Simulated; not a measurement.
# Collinear magnetic orders of EuZnGe, part 2 of 2

Does EuZnGe prefer parallel or opposed moments?

Plane-wave spin-polarised DFT; first run at LDA with U = 6 eV on Eu f; each input names its own settings.

So far, largest site moment (μB): step 2 (start 1: ferro ++) 6.88; step 3 (start 2: antiferro +−) 6.88; step 4 (run 3 (antiferro q=(0,0,1/2) +−+−)) 6.89.

## (6) Start 5: antiferro q=(0,1/2,0) +−−+

Level of this step: LDA with U = 6 eV on Eu f; plane-wave spin-polarised DFT, collinear, default PAW files, self-consistent single point.

This order needs a doubled cell of 12 atoms.

This run holds the same structure in another cell (b 4.503 → 9.005 Å, c 15.359 → 7.680 Å).

The input, input.yaml:

```yaml
crystal:
  lattice:
    - [4.5026879163, 0.0, 0.0]
    - [-4.5026879162, 7.7988842416, 0.0]
    - [0.0, 0.0, 7.679618]
  atoms:
    - { symbol: Eu, position: [0.0, 0.0, 0.002695], spin: 7.0 }
    - { symbol: Eu, position: [0.0, 0.5, 0.002695], spin: -7.0 }
    - { symbol: Eu, position: [0.0, 0.0, 0.502695], spin: -7.0 }
    - { symbol: Eu, position: [0.0, 0.5, 0.502695], spin: 7.0 }
    - { symbol: Zn, position: [0.66666667, 0.166666665, 0.777479] }
    - { symbol: Zn, position: [0.66666667, 0.666666665, 0.777479] }
    - { symbol: Zn, position: [0.33333333, 0.333333335, 0.277479] }
    - { symbol: Zn, position: [0.33333333, 0.833333335, 0.277479] }
    - { symbol: Ge, position: [0.66666667, 0.166666665, 0.219825] }
    - { symbol: Ge, position: [0.66666667, 0.666666665, 0.219825] }
    - { symbol: Ge, position: [0.33333333, 0.333333335, 0.719825] }
    - { symbol: Ge, position: [0.33333333, 0.833333335, 0.719825] }
magnetization:
  spin_polarized: true
kpoints:
  mp_grid: { grid: [10, 5, 6] }
hamiltonian:
  xc: lda
  hubbard:
    sites: [{ species: Eu, l: f, u_eff: 6.0 }]
    projectors: ortho-atomic
scf:
  occupations: { method: fermi_dirac, width: 0.05 }
checkpoint:
  write: ground.run
  compress: false
  write_wavefunctions: false
  write_every: 100000
```

Run with:

```bash
dft run input.yaml --threads 4 --pin off --max-ram 8192MiB --backend cpu --events-out ev --progress --plain --runs-dir out
```

Numbers of over 12 decimals in the logs are rounded to 6 here.

Output:

```text
Engine: dft, aarch64-unknown-linux-gnu
Pseudopotentials: kind: paw
Pseudopotential: Eu, paw, valence charge 17, recommended cutoff 420 eV (normal), Eu.paw
Pseudopotential: Zn, paw, valence charge 12, recommended cutoff 420 eV (normal), Zn.paw
Pseudopotential: Ge, paw, valence charge 14, recommended cutoff 420 eV (normal), Ge.paw
Functional definition: SPW92
  exchange = slater_x
  correlation = pw_c
Crystal: 12 atoms, lattice volume = 269.677 Å³
Basis set: ecut = 420 eV, 5253 PW (Γ)
[...]
iteration 1: the SCF starts in the orbital order of the open f shells that the search before it chose, by its bands or by converging an SCF in each of two, with that order's moments; no other order was found more than 0.2 meV higher (one found slightly lower counts as degenerate)
preconditioner: auto → Kerker (q_TF=auto, 2.531 Å⁻¹)  [metal: Δε(μ)=0.022 eV  Ē_g=16.039 eV  σ=0.050 eV  W_gap=0.11  n_scr=70 (ndim 8)  ℏωp=29.0 eV  f_vac=0.000  D(μ)=1.33/eV (n_scr^D=4)]
spin=Collinear: Kerker preconditioning applied to the charge; magnetization (m = ρ↑ − ρ↓) channel mixes plain (no charge-response kernel on spin).
Error: SIGTERM received: cancelled by the caller after 1 completed SCF iterations
```

Wall time 4.9 min (4 threads of Arm Neoverse V2, shared host); peak memory 4.2 GiB.

The run was cut off at its time limit.

The program's message: “Error: SIGTERM received: cancelled by the caller after 1 completed SCF iterations”

## (7) Order 6, typed as antiferro q=(0,1/2,0) +−+−

The cell is doubled to 12 atoms to hold this order.

This run holds the same structure in another cell (b 4.503 → 9.005 Å, c 15.359 → 7.680 Å).

input.yaml: that of step 6 with these lines changed.

```diff
@@ -8,4 +8,4 @@
     - { symbol: Eu, position: [0.0, 0.5, 0.002695], spin: -7.0 }
-    - { symbol: Eu, position: [0.0, 0.0, 0.502695], spin: -7.0 }
-    - { symbol: Eu, position: [0.0, 0.5, 0.502695], spin: 7.0 }
+    - { symbol: Eu, position: [0.0, 0.0, 0.502695], spin: 7.0 }
+    - { symbol: Eu, position: [0.0, 0.5, 0.502695], spin: -7.0 }
     - { symbol: Zn, position: [0.66666667, 0.166666665, 0.777479] }
```

Output:

```text
Engine: dft, aarch64-unknown-linux-gnu
Pseudopotentials: kind: paw
Pseudopotential: Eu, paw, valence charge 17, recommended cutoff 420 eV (normal), Eu.paw
Pseudopotential: Zn, paw, valence charge 12, recommended cutoff 420 eV (normal), Zn.paw
Pseudopotential: Ge, paw, valence charge 14, recommended cutoff 420 eV (normal), Ge.paw
Functional definition: SPW92
  exchange = slater_x
  correlation = pw_c
Crystal: 12 atoms, lattice volume = 269.677 Å³
Basis set: ecut = 420 eV, 5253 PW (Γ)
[...]
SCF iter   3: F=—  HF=-64115.828308 eV  |F-HF|=—  |Δ(HF+E_count)|=   3.69e-3  Δρ=4.12e-4 (↑4.07e-4 ↓4.12e-4)  dr2=2.60e-3  dr2_m=6.15e-5  M=-0.000 μB ∫|m|=28.581 μB  β_m=0.36  ethr=5.81e-7  ⟨swp⟩=2.8  Hψ=34852  notcnv=0
SCF iter   4: F=—  HF=-64115.827610 eV  |F-HF|=—  |Δ(HF+E_count)|=   6.99e-4  Δρ=1.43e-4 (↑1.43e-4 ↓1.43e-4)  dr2=6.02e-4  dr2_m=1.71e-6  M=-0.000 μB ∫|m|=28.578 μB  β_m=0.67  ethr=5.81e-7  ⟨swp⟩=2.2  Hψ=34522  notcnv=0  defer=8
Error: SIGTERM received: cancelled by the caller after 4 completed SCF iterations
```

The job ended after 5 min (4 threads; peak memory 4.2 GiB).

The run was cut off at its time limit.

The program's message: “Error: SIGTERM received: cancelled by the caller after 4 completed SCF iterations”

## (8) Ranking

Lowest of the starts tried; no proof of the ground state. Ranking, by row:

| typed order | final state | order kept | energy over the lowest (meV an atom) | energy (meV a magnetic atom) | largest moment (μB) | net moment (μB a cell) | atoms |
| --- | --- | --- | --- | --- | --- | --- | --- |
| ferro ++ | ferromagnetic | yes | 0 | 0 | 6.879 | 14.05 | 6 |
| antiferro q=(0,0,1/2) +-+- | antiferromagnetic | yes | 0.429 | 1.288 | 6.886 | 0 | 12 |
| antiferro +- | antiferromagnetic | yes | 2.146 | 6.437 | 6.88 | 0 | 6 |

## (9) Against a Heisenberg model

Couplings from a run on the lowest state (constrained moments), the nearest shells, then any above a tenth of the largest J:

```
 pair  distance (Å)  mean J (meV)  range within the shell (meV)
Eu–Eu          3.84         0.967                             0
Eu–Eu          4.50        0.0420                             0
Eu–Eu          5.92         0.117                             0
Eu–Eu          7.68        0.0649                             0
Eu–Eu          7.80       -0.0543                             0
Eu–Eu          8.69       0.00638                         0.063
Eu–Eu          8.90       -0.0481                             0
Eu–Eu          9.01        0.0176                             0
```

With E = −Σ J e·e over ordered pairs, summed pair by pair out to 11.84 Å, the orders cost (meV a magnetic atom):

```
               typed order  self-consistent  from the couplings
                  ferro ++              0.0                 0.0
antiferro q=(0,0,1/2) +-+-              1.3                 2.0
              antiferro +-              6.4                 7.2
```

## (10) Results

| Property | Result |
| --- | --- |
| lowest state found | ferromagnetic (typed ferro ++) |
| largest site moment in that state | 6.88 μB |
| net moment a cell in that state | 14.1 μB |
| next state | antiferromagnetic, 1.29 meV a magnetic atom higher |

Of the runs that finished, the ferromagnetic state from the start «ferro ++» lies lowest, with moments up to 6.88 μB, 1.3 meV a magnetic atom below the next, an antiferromagnetic state. The two lowest states lie so close that the mesh, the functional or spin–orbit coupling could swap them. The moments on Eu change by no more than 1 % between the orders, so they keep their size. A coupling run on the lowest state with moments reads a negative rotation (-1.1 meV a cell at q = (0.00, 0.00, 0.17) of its cell, a point of a coarse mesh), so another order, collinear or not, may lie lower; for orders in the ranking the self-consistent energies outweigh this reading. The couplings rank the orders as the self-consistent runs do; the largest miss is 0.754 meV, on an order at 6.44 meV. Not in the ranking, since the run did not finish: «antiferro q=(0,1/2,1/2) +−+−», «antiferro q=(0,1/2,0) +−−+» and «antiferro q=(0,1/2,0) +−+−».

Caveats: Only free energies at a smearing of 0.05 eV are compared; with states at the Fermi level the differences shift at zero width. Only 3 distinct collinear end states were compared; further patterns, canted and longer-period orders are not in the ranking. The cell is a computed entry of a database, at its computed volume; whether it is the phase that this substance takes at low temperature was not checked, so the results belong to this structure alone. The 4f shell is half filled, so it carries no orbital moment to first order.

[Logs and program files are shortened in this print: banners, set-up blocks, solver, clock and traceback lines can be left out without a mark of their own.]

[Logs are printed without paths, hosts, clocks, repeated set-up lines and the standing remarks that a program may print on its own settings, such as how far it seeks lower states.]

[Hosts, paths, dates, database ids (printed as entryN), source tags and the programs' standing remarks are cut or masked in the printed files.]

[Where a cell is said to come from a database of computed structures, the database is the Materials Project.]
